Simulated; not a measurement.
## Polarisability and absorbance of two-dimensional MoO2F2 (model structure)

Aim: how much light one layer of MoO2F2 (model structure) absorbs, and at which energies. The structure is a model built here, which may or may not match a known phase.

Main program and level: unnamed code; DFT, PBE, plane-wave PAW, default files, scalar-relativistic, independent-particle optical response without local fields.

Most raw output is cut from this account.

## Step 1: Set-up

The cell holds 5 atoms: 1 Mo, 2 F and 2 O. Its edges and angles: a = 3.802 Å, b = 3.802 Å, c = 31.001 Å, α = 90.0°, β = 90.0°, γ = 90.2°. All W replaced by Mo in a single layer of WO2F2. Vacuum lies along c. The height across the vacuum is the one that the program set for its solve, not the one typed.

## Step 2: Relaxation

Spectra hang on bond lengths, so the cell is first brought to its minimum.

This step: DFT, PBE, plane-wave PAW, default files, scalar-relativistic, relaxation.

input.yaml

```yaml
crystal:
  lattice:
    - [3.80211381, 0.0, 0.0]
    - [-0.01595855, 3.80208033, 0.0]
    - [0.0, 0.0, 19.66518055]
  atoms:
    - { symbol: Mo, position: [0.0, 0.0, 0.5] }
    - { symbol: F, position: [0.93195364, 0.06804636, 0.40845492] }
    - { symbol: F, position: [0.93195364, 0.06804636, 0.59154508] }
    - { symbol: O, position: [0.45464409, 0.04155594, 0.5] }
    - { symbol: O, position: [0.95844406, 0.54535591, 0.5] }
  periodic: [true, true, false]
kpoints:
  mp_grid: { grid: [7, 7, 1] }
scf:
  occupations: { method: fermi_dirac, width: 0.05 }
hamiltonian:
  xc: pbe
  pseudopotentials: { kind: paw }
output:
  forces: true
  stress: true
relax:
  f_tol: 0.02
  max_steps: 50
  cell: {}
```

On the command line:

```
dft run input.yaml --threads 4 --pin off --max-ram 8192MiB --backend cpu --events-out ev --progress --plain --runs-dir out
```

It took 15 s on 4 threads of AMD EPYC 9R45, shared host; peak memory 0.83 GiB.

With the open boundary the program solves in a cell lengthened to 31.0 Å along the normal; volumes below are of that cell.

Relaxation path:

```
step  energy less that of the first step (eV)  largest force component (eV/Å)  volume (Å³)
   1                                   0.0000                          0.7353       448.15
   2                                  -0.1019                          0.6966       463.53
   3                                  -0.1378                          0.4957       474.60
   4                                  -0.1532                          0.1546       484.41
   5                                  -0.1534                          0.0404       486.28
   6                                  -0.1536                          0.0157       486.14
  7*                                  -0.1991                          0.0192       486.14
   8                                  -0.1985                          0.1348       493.39
   9                                  -0.1981                          0.0267       496.28
  10                                  -0.1979                          0.0090       496.85
  11                                  -0.1978                          0.0018       497.10
 12*                                  -0.2056                          0.0021       497.10
```

Relaxation steps marked * repeat the geometry before them on a plane-wave basis chosen anew for their cell, so energy and pressure can jump there.

The run keeps the 4 symmetry operations that it works with, so distortions that break them were not tested.

| cell as run | before | after | change |
| --- | --- | --- | --- |
| a (Å) | 3.802 | 4.004 | +5.3 % |
| b (Å) | 3.802 | 4.004 | +5.3 % |
| γ (°) | 90.24 | 90.19 | -0.1 % |

The atoms that moved most (Å, along periodic axes as changes of fractional coordinates times the final cell, across vacuum about the mean position):

```
atom      dx      dy      dz  length
 Mo1   0.068  -0.068   0.000   0.096
  O5   0.037   0.040   0.000   0.054
  O4  -0.040  -0.037   0.000   0.054
  F3  -0.033   0.032  -0.022   0.051
  F2  -0.033   0.032   0.022   0.051
```

Final coordinates:

```xyz
5
Lattice="4.0044 0.0018 0.0000 -0.0151 4.0043 0.0000 0.0000 0.0000 31.0010" Properties=species:S:1:pos:R:3
Mo    0.0679   -0.0677    9.8326
F     3.6982    0.3066    8.0541
F     3.6982    0.3066   11.6110
O     1.7802    0.1300    9.8326
O     3.8668    2.2253    9.8326
```

The relaxation ends with a largest force component of 0.0021 eV/Å.

## Step 3: Ground state and bands

First the ground state: is it a metal or has it a gap?

This step: DFT, PBE, plane-wave PAW, default files, scalar-relativistic, ground state.

The cell differs from the one that the last finished run ended in (c 31.001 → 18.560 Å).

input.yaml

```yaml
crystal:
  lattice:
    - [4.0043688988, 0.0017534485, 0.0]
    - [-0.0150540389, 4.0043409855, 0.0]
    - [0.0, 0.0, 18.56]
  atoms:
    - { symbol: Mo, position: [0.0169050229, -0.0169050229, 0.5] }
    - { symbol: F, position: [0.9238356226, 0.0761643774, 0.4041780454] }
    - { symbol: F, position: [0.9238356226, 0.0761643774, 0.5958219546] }
    - { symbol: O, position: [0.4446912238, 0.0322720619, 0.5] }
    - { symbol: O, position: [0.9677279381, 0.5553087762, 0.5] }
kpoints:
  mp_grid: { grid: [7, 7, 1] }
  band_path:
    path:
      - [0.0, 0.0, 0.0]
      - [-0.49834474, -0.49834474, 0.0]
      - [0.49834474, -0.50165526, 0.0]
      - [0.5, -0.5, 0.0]
      - [0.0, 0.0, 0.0]
    npoints: 15
scf:
  occupations: { method: fermi_dirac, width: 0.05 }
  n_extra_bands: 9
hamiltonian:
  xc: pbe
  pseudopotentials: { kind: paw }
output:
  forces: true
  stress: true
  populations: true
  write_bands: true
  write_density: true
  write_potential: true
  elf: true
  volumetric_format: npy
```

Elapsed: 2.7 s, on 4 threads; peak memory 0.74 GiB; 10 s of CPU time.

This step gave:

```
free energy                  : -7708.5085 eV
Fermi energy                 : -4.518 eV
gap by band count            : 3.146 eV
electrons                    : 40
symmetry operations          : 4
gap on the k-mesh            : 3.146 eV
gap on the path              : 3.053 eV
least direct gap on the path : 4.084 eV
```

There is a gap, 3.05 eV on the path, so no carriers' term is needed.

The electronic bands at the labelled points (eV, zero at the Fermi level; v1 is the highest filled band, c1 the lowest empty one):

| point | v4 | v3 | v2 | v1 | c1 | c2 | c3 | c4 |
| --- | --- | --- | --- | --- | --- | --- | --- | --- |
| Γ | -3.44 | -3.03 | -2.96 | -2.83 | 1.67 | 1.85 | 2.07 | 3.94 |
| 0.53 of the way | -3.38 | -2.67 | -2.57 | -2.16 | 2.11 | 2.20 | 2.52 | 5.32 |
| X | -3.49 | -2.39 | -2.28 | -1.51 | 2.71 | 2.81 | 2.87 | 6.03 |
| 0.53 of the way | -3.18 | -3.06 | -2.58 | -2.35 | 1.95 | 2.51 | 2.79 | 4.08 |
| A1 | -3.49 | -2.39 | -2.28 | -1.51 | 2.71 | 2.81 | 2.87 | 6.03 |
| 0.47 of the way | -3.49 | -2.39 | -2.28 | -1.51 | 2.71 | 2.81 | 2.87 | 6.03 |
| Y | -3.49 | -2.39 | -2.28 | -1.51 | 2.71 | 2.81 | 2.87 | 6.03 |
| 0.47 of the way | -3.38 | -2.66 | -2.59 | -2.10 | 2.20 | 2.31 | 2.44 | 5.43 |
| Γ | -3.44 | -3.03 | -2.96 | -2.83 | 1.67 | 1.85 | 2.07 | 3.94 |

Electrostatic potential energy in the ca plane at fractional y = 0.032, with atoms of Mo and F and O within 0.2 Å of it. With pseudopotentials it is smooth inside the atoms' cores, unlike the true potential.

Ten even steps from '0' (-48 eV) to '9' (3 eV), each cell a mean:
```
99999999999999996004300051029999999999999999
99999999999999998437633575369999999999999999
99999999999999999999877899999999999999999999
99999999999999999999854799999999999999999999
99999999999999999999700399999999999999999999
99999999999999999999710499999999999999999999
99999999999999999998743689999999999999999999
99999999999999999987400168899999999999999999
99999999999999998335100044269999999999999999
```
Atoms in or near the plane, at fractional coordinates: Mo at (0.50, 0.02), F at (0.40, 0.92), F at (0.60, 0.92), O at (0.50, 0.44).

Valence density in the ca plane at fractional y = 0.032, with atoms of Mo and F and O within 0.2 Å of it. It is the smooth field of the valence electrons, not physical close to the nuclei.

Values in units of 1e0 e/Å³, 5 rows by 16 columns, each cell a mean:
```
0.0 0.0 0.0 0.0 0.0 0.2 5.0 1.8 2.1 5.0 0.4 0.0 0.0 0.0 0.0 0.0
0.0 0.0 0.0 0.0 0.0 0.0 0.3 0.4 0.5 0.3 0.0 0.0 0.0 0.0 0.0 0.0
0.0 0.0 0.0 0.0 0.0 0.0 0.0 1.9 2.9 0.0 0.0 0.0 0.0 0.0 0.0 0.0
0.0 0.0 0.0 0.0 0.0 0.0 0.1 1.0 1.4 0.1 0.0 0.0 0.0 0.0 0.0 0.0
0.0 0.0 0.0 0.0 0.0 0.1 1.8 2.5 3.4 1.8 0.2 0.0 0.0 0.0 0.0 0.0
```
Atoms in or near the plane, at fractional coordinates: Mo at (0.50, 0.02), F at (0.40, 0.92), F at (0.60, 0.92), O at (0.50, 0.44).

## Step 4: Spectrum

The spectrum is a sum over vertical transitions between filled and empty bands at the fixed density, so many empty bands are needed.

This step: DFT, PBE, plane-wave PAW, default files, scalar-relativistic, independent-particle optical response without local fields.

input.yaml, the sections that differ from step 3:

```yaml
kpoints:
  mp_grid: { grid: [7, 7, 1] }
scf:
  occupations: { method: fixed }
output:
  optics:
    e_range: [0, 20]
    de: 0.05
    sigma: 0.05
    nscf_kmesh: { grid: [10, 10, 1] }
    bands: { spectra_wanted_up_to: 20 }
# crystal, hamiltonian: as in step 3
```

The job ended after 17 s (4 threads; peak memory 1.4 GiB).

This step gave:

```
static polarisability along x                         : 1.368 Å
onset (0.5 % absorbance, or the direct gap if higher) : 4.134 eV
strongest absorbance peak                             : 5.075 eV
peak absorbance                                       : 26.08 %
least direct gap on the mesh                          : 4.134 eV
bands summed                                          : 87
spectra valid up to                                   : 27.05 eV
program's estimate of the k-sum error in Im epsilon   : 0.13 %
electrons in the f-sum                                : 20.46
```

The absorbance of the free sheet, E ∥ x or y has structure finer than the step of the table below, so its rows give means over 1 eV, whole bins alone (the curve runs from 0 to 20 eV). Peaks (eV: height): 4.4: 16.7, 5.0: 25.6, 7.2: 16.4.

Absorbance of the free sheet, E ∥ x or y against photon energy; means over each step:

```csv
photon energy (eV),"absorbance of the free sheet, E ∥ x or y (%)"
3,0
4,3.81
5,9.43
6,2.09
7,6.97
8,5.76
9,4.99
10,3.41
11,2.57
12,2.43
13,2.29
14,2.61
15,2.76
16,3.21
17,3.56
18,3.86
19,4.07
```

The Im polarisability per area, E ∥ x or y has structure finer than the step of the table below, so its rows give means over 1 eV, whole bins alone (the curve runs from 0 to 20 eV). Peaks (eV: height): 4.4: 7.25, 5.0: 11.0, 7.2: 4.36.

Table of Im polarisability per area, E ∥ x or y by photon energy; means over each step:

```csv
photon energy (eV),"Im polarisability per area, E ∥ x or y (Å)"
3,0
4,1.58
5,3.57
6,0.568
7,1.71
8,1.21
9,0.918
10,0.558
11,0.377
12,0.326
13,0.283
14,0.301
15,0.296
16,0.326
17,0.341
18,0.351
19,0.351
```

Re polarisability per area, E ∥ x or y against photon energy:

```
photon energy (eV)  Re polarisability per area, E ∥ x or y (Å)
                 0                                        1.37
                 1                                        1.41
                 2                                        1.56
                 3                                        1.94
                 4                                        4.10
                 5                                        4.56
                 6                                      -0.185
                 7                                        1.88
                 8                                      -0.622
                 9                                      -0.344
                10                                      -0.435
                11                                      -0.256
                12                                      -0.122
                13                                     -0.0631
                14                                     -0.0101
                15                                      0.0917
                16                                     -0.0187
                17                                      0.0513
                18                                      0.0328
                19                                      0.0189
                20                                     -0.0700
```

## Step 5: Static response with local fields

A static field by perturbation theory: the induced potential is included, and the Born charges come with it.

This step: DFT, PBE, plane-wave PAW, default files, scalar-relativistic, static field response by perturbation theory with local fields.

Edit input.yaml of step 4 so:

```diff
@@ -11,2 +11,3 @@
     - { symbol: O, position: [0.9677279381, 0.5553087762, 0.5] }
+  periodic: [true, true, false]
 kpoints:
@@ -18,8 +19,2 @@
   pseudopotentials: { kind: paw }
-output:
-  optics:
-    e_range: [0, 20]
-    de: 0.05
-    sigma: 0.05
-    nscf_kmesh: { grid: [10, 10, 1] }
-    bands: { spectra_wanted_up_to: 20 }
+dielectric: {}
```

Run time: 20 s. Hardware: 4 threads; peak memory 1.9 GiB; 74 s of CPU time.

Numbers from this step:

- static polarisability along x: 0.9467 Å

Polarisability per area with local fields (Å):

```
0.9467 0.1092 0.0000
0.1092 0.9477 0.0000
0.0000 0.0000 0.2437
```

Diagonal elements. Born, by row:

| atom | Z*xx (e) | Z*yy (e) | Z*zz (e) |
| --- | --- | --- | --- |
| Mo1 | 5.913 | 5.92 | 1.669 |
| F2 | -0.59 | -0.589 | -0.658 |
| F3 | -0.59 | -0.589 | -0.658 |
| O4 | -4.001 | -0.737 | -0.177 |
| O5 | -0.733 | -4.006 | -0.177 |

The principal values of the polarisability per area with local fields are 0.2437, 0.8380 and 1.0564 Å.

## Step 6: Outcome

```
gap on the path                                                   : 3.05 eV
least direct gap on the path                                      : 4.08 eV
static polarisability along x                                     : 1.37 Å
onset (0.5 % absorbance, or the direct gap if higher)             : 4.13 eV
strongest absorbance peak                                         : 5.07 eV
peak absorbance                                                   : 26.1 %
static polarisability along x (static response with local fields) : 0.947 Å
```

At this level (PBE, independent particles) the MoO2F2 sheet has a static in-plane polarisability of 1.37 Å (0.95 Å with local fields) and absorbs 0.0 % of green light at normal incidence. The gap is indirect (3.05 eV), so absorption without phonons can begin only at the direct gap of 4.08 eV. Lines 0.05 eV wide carry a tail of absorption under the direct gap, past the threshold already at 4.02 eV. In the base run the highest peak of the absorbance is 26.1 % of normally incident light, at 5.07 eV (E ∥ x, up to 20 eV). With local fields and the functional's kernel the static response is 0.947 against 1.37 for independent particles (-31 %). In the base spectrum excitons and phonon-assisted transitions are missing, and so are local fields; PBE gaps are as a rule too small, which pulls the onset down and the polarisability up. In the base run ε includes the program's bounded estimate of what the bands above those summed add. In the base run the cell is 18.6 Å high, and the in-plane polarisability is (ε − 1) times that height over 4π; a run in another cell uses its own height.

[Logs are printed without paths, hosts, clocks, repeated set-up lines and the standing remarks that a program may print on its own settings, such as how far it seeks lower states.]

[Hosts, paths, dates, database ids (printed as entryN), source tags and the programs' standing remarks are cut or masked in the printed files.]
